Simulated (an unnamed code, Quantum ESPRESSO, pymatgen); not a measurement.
# Which functional reproduces the cell of K2CaC2O6 (Butschliite)?, part 2 of 2

The experiment: a structure determination of K2CaC2O6 (Butschliite) (doi:10.1107/S0108270184007721, 1984; from the Crystallography Open Database) gives coordinates of symmetry R-3m and, in the standard setting, a = 5.3822 Å, c = 18.1560 Å; the temperature isn't stated. Of 2 other database entries left by a screen for date, conditions and known doubts (one for each paper, copies merged, outliers from papers on other subjects dropped), 2 agree within 0.3 % on the edges; their volumes differ by -0.3 to +0.2 %. The calculations give a static lattice, without the thermal and zero-point expansion that the measured cell holds, so a cell somewhat smaller than measured can be the better one. How near does each level of theory come, and at what cost?

Plane-wave DFT relaxations.

So far, conv a (Å): step 2 (PBEsol, the base run) 5.36; step 3 (LDA) 5.29; step 4 (PBEsol (QE, GBRV)) 5.36.

## 5. PBEsol-D3(BJ)

Level of this step: DFT, PBEsol-D3(BJ), plane waves, PAW default files, scalar-relativistic, no spin, cell and ions relaxed at zero pressure, no thermal or zero-point expansion (unnamed code).

Semilocal functionals miss long-range dispersion, so an attractive term is added, which should shrink the cell.

File input.yaml:

```yaml
crystal:
  lattice:
    - [2.6911, 1.5537073094, 6.052]
    - [-2.6911, 1.5537073094, 6.052]
    - [0.0, -3.1074146188, 6.052]
  atoms:
    - { symbol: K, position: [0.20927, 0.20927, 0.20927] }
    - { symbol: K, position: [0.79073, 0.79073, 0.79073] }
    - { symbol: Ca, position: [0.0, 0.0, 0.0] }
    - { symbol: C, position: [0.58831, 0.58831, 0.58831] }
    - { symbol: C, position: [0.41169, 0.41169, 0.41169] }
    - { symbol: O, position: [0.72528, 0.312, 0.72528] }
    - { symbol: O, position: [0.72528, 0.72528, 0.312] }
    - { symbol: O, position: [0.312, 0.72528, 0.72528] }
    - { symbol: O, position: [0.27472, 0.688, 0.27472] }
    - { symbol: O, position: [0.688, 0.27472, 0.27472] }
    - { symbol: O, position: [0.27472, 0.27472, 0.688] }
kpoints:
  mp_grid: { grid: [6, 6, 6] }
scf:
  occupations: { method: fermi_dirac, width: 0.05 }
hamiltonian:
  xc: pbesol
  pseudopotentials: { kind: paw }
  dispersion: d3bj
relax:
  f_tol: 0.01
  max_steps: 60
  cell: { stress_tol: 0.02 }
output:
  forces: true
  stress: true
```

On the command line:

```console
$ dft run input.yaml --threads 4 --pin off --max-ram 8192MiB --backend cpu --events-out ev --progress --plain --runs-dir out
```

Numbers of over 12 decimals in the logs are rounded to 6 here.

The log of the run:

```text
[...]
Crystal: 11 atoms, lattice volume = 151.827 Å³
Basis set: ecut = 420 eV, 2979 PW (Γ), exchange–correlation on 96×96×96 points (8 copies of the dense FFT grid, shifted against one another)
Bands: 47, of which v1, the nominal top of the filled ones, is band 36 counted from 1 (35 counted from 0)
Symmetry: 12 space group operations
[...]
k-points: 32 of 216
[...]
- { symbol: C, position: [0.586753, 0.586753, 0.586753] }
    - { symbol: C, position: [0.413247, 0.413247, 0.413247] }
    - { symbol: O, position: [0.725854, 0.307141, 0.725854] }
    - { symbol: O, position: [0.725854, 0.725854, 0.307141] }
    - { symbol: O, position: [0.307141, 0.725854, 0.725854] }
    - { symbol: O, position: [0.274146, 0.692859, 0.274146] }
    - { symbol: O, position: [0.692859, 0.274146, 0.274146] }
    - { symbol: O, position: [0.274146, 0.274146, 0.692859] }
[key lines of the parts left out:]
SCF converged after 5 iterations
Free energy (F): -8693.297392 eV
Fermi energy:    7.307861 eV
P = ⅓ Tr σ = -0.0018 GPa (-0.018 kbar)
```

Wall time 20 s (4 threads of Intel Xeon 6975P-C (Granite Rapids), shared host); peak memory 0.7 GiB.

Conventional cell: a = 5.3369 Å (-0.84 %), c = 17.6006 Å (-3.06 %); volume 13.156 Å³ an atom.

PBEsol-D3(BJ): volume error -4.7 %, against -1.4 % for PBEsol; the edges move by 2.40 % at most.

## 6. PBEsol-D3(BJ) (QE, PseudoDojo)

Another program, Quantum ESPRESSO, with other potentials tests how much of the PBEsol-D3(BJ) result belongs to the implementation.

File pw.in:

```
&control
  calculation = 'vc-relax'
  pseudo_dir = './'
  outdir = './tmp'
  disk_io = 'none'
  tstress = .true.
  tprnfor = .true.
  forc_conv_thr = 3.89e-04
  etot_conv_thr = 1.0e-4
  nstep = 60
/
&system
  ibrav = 0
  nat = 11
  ntyp = 4
  ecutwfc = 84
  ecutrho = 336
  occupations = 'smearing'
  smearing = 'fd'
  degauss = 0.00367
  vdw_corr = 'dft-d3'
  dftd3_version = 4
  dftd3_threebody = .false.
/
&electrons
  conv_thr = 5.5e-08
  mixing_beta = 0.4
  electron_maxstep = 120
/
&ions
/
&cell
  press_conv_thr = 0.15
/
ATOMIC_SPECIES
  K 39.098 K.upf
  Ca 40.078 Ca.upf
  C 12.011 C.upf
  O 15.999 O.upf
CELL_PARAMETERS angstrom
  2.69110000 1.55370731 6.05200000
  -2.69110000 1.55370731 6.05200000
  0.00000000 -3.10741462 6.05200000
ATOMIC_POSITIONS crystal
  K 0.20927000 0.20927000 0.20927000
  K 0.79073000 0.79073000 0.79073000
  Ca 0.00000000 0.00000000 0.00000000
  C 0.58831000 0.58831000 0.58831000
  C 0.41169000 0.41169000 0.41169000
  O 0.72528000 0.31200000 0.72528000
  O 0.72528000 0.72528000 0.31200000
  O 0.31200000 0.72528000 0.72528000
  O 0.27472000 0.68800000 0.27472000
  O 0.68800000 0.27472000 0.27472000
  O 0.27472000 0.27472000 0.68800000
K_POINTS automatic
  6 6 6 0 0 0
```

On the command line:

```console
$ OMP_NUM_THREADS=1 mpirun -n 4 pw.x -nk 4 -in pw.in > pw.x.log
```

The log of the run:

```text
[banner, memory and clock lines left out]
Program PWSCF v.7.5 starts

          URL

     Message from routine setup:
     using ibrav=0 with symmetry is DISCOURAGED, use correct ibrav instead

     G-vector sticks info

     bravais-lattice index     =            0
     lattice parameter (alat)  =      12.8561  a.u.
     unit-cell volume          =    1024.5799 (a.u.)^3
     number of atoms/cell      =           11
[...]
Message from routine punch:
     Nothing written, as per user request (disk_io='none')

     [... timings left out ...]
Note: The following floating-point exceptions are signalling: IEEE_UNDERFLOW_FLAG IEEE_DENORMAL
Note: The following floating-point exceptions are signalling: IEEE_UNDERFLOW_FLAG IEEE_DENORMAL
Note: The following floating-point exceptions are signalling: IEEE_UNDERFLOW_FLAG IEEE_DENORMAL
Note: The following floating-point exceptions are signalling: IEEE_UNDERFLOW_FLAG IEEE_DENORMAL
[key lines of the parts left out:]
!    total energy              =    -419.92067120 Ry
the Fermi energy is     7.8902 ev
convergence has been achieved in  12 iterations
```

Conventional cell: a = 5.3340 Å (-0.89 %), c = 17.5723 Å (-3.21 %); volume 13.121 Å³ an atom.

PBEsol-D3(BJ) (QE, PseudoDojo): volume error -4.9 %, against -4.7 % for PBEsol-D3(BJ); the edges move by 0.16 % at most.

## 7. All runs together

```
                           run  Δa (%)  Δc (%)     c/a  ΔV (%)  largest atom shift from the start (Å)  wall time
                        PBEsol   -0.34   -0.68  3.3619    -1.4                                  0.013       15 s
                           LDA   -1.78   -4.13  3.2926    -7.5                                  0.040       20 s
             PBEsol (QE, GBRV)   -0.47   -1.39  3.3424    -2.3                                  0.019          –
                 PBEsol-D3(BJ)   -0.84   -3.06  3.2979    -4.7                                  0.027       20 s
PBEsol-D3(BJ) (QE, PseudoDojo)   -0.89   -3.21  3.2944    -4.9                                  0.028          –
```

The measured c/a is 3.3733. Shifts are changes of fractional coordinates times the final cell. The unnamed code times are on 4 threads of Intel Xeon 6975P-C (Granite Rapids), shared host.

## 8. What came out

| Item | Value |
| --- | --- |
| measured volume | 13.802 Å³ an atom |
| range over the levels shown, base settings | -7.5 to -1.4 % |
| a, PBEsol | 5.3639 Å (measured 5.3822 Å) |
| c, PBEsol | 18.0326 Å (measured 18.1560 Å) |

Among the levels shown here at base settings, second runs of a level in another program or with other potentials apart, nearest the measured volume is PBEsol (-1.4 %) and furthest LDA (-7.5 %). Thermal and zero-point motion add to the measured volume, from a few tenths of a percent in stiff or open networks to a few percent in soft salts, soft metals and crystals of the lightest elements, and a static lattice lacks it, so the fair target lies somewhat below the measured value, by an amount that wasn't calculated. The other entries differ from the reference by up to 0.3 % in volume. The order among levels that lie close together is therefore not settled, and convergence was looked at for the base level at most. PBEsol adds 6.2 points of volume to LDA, and both lie below the measurement. Dispersion changes the volume by -3.3 points in PBEsol-D3(BJ). PBEsol (QE, GBRV) lands -1.0 points from the PBEsol run in the unnamed code (single edges by up to 0.7 %); the session doesn't test why, and the cutoff of that run wasn't checked. PBEsol-D3(BJ) (QE, PseudoDojo) lands -0.3 points from the PBEsol-D3(BJ) run in the unnamed code; its own cutoff and mesh weren't tested. No denser mesh or higher cutoff was run at the base level, so convergence in that isn't shown. Among the unnamed-code levels shown, wall times run from 15 s (PBEsol) to 20 s (PBEsol-D3(BJ)); they depend on the number of relaxation steps and on a shared host as well as on the functional. The series held 1 more run that this account leaves out. A further level at base settings is among them, so «nearest», «furthest» and the ranges hold for the levels shown alone.

[Logs are printed without paths, hosts, clocks, repeated set-up lines and the standing remarks that a program may print on its own settings, such as how far it seeks lower states.]

[Hosts, paths, dates, database ids (printed as entryN), source tags and the programs' standing remarks are cut or masked in the printed files.]

[Quantum ESPRESSO's closing line is left out.]
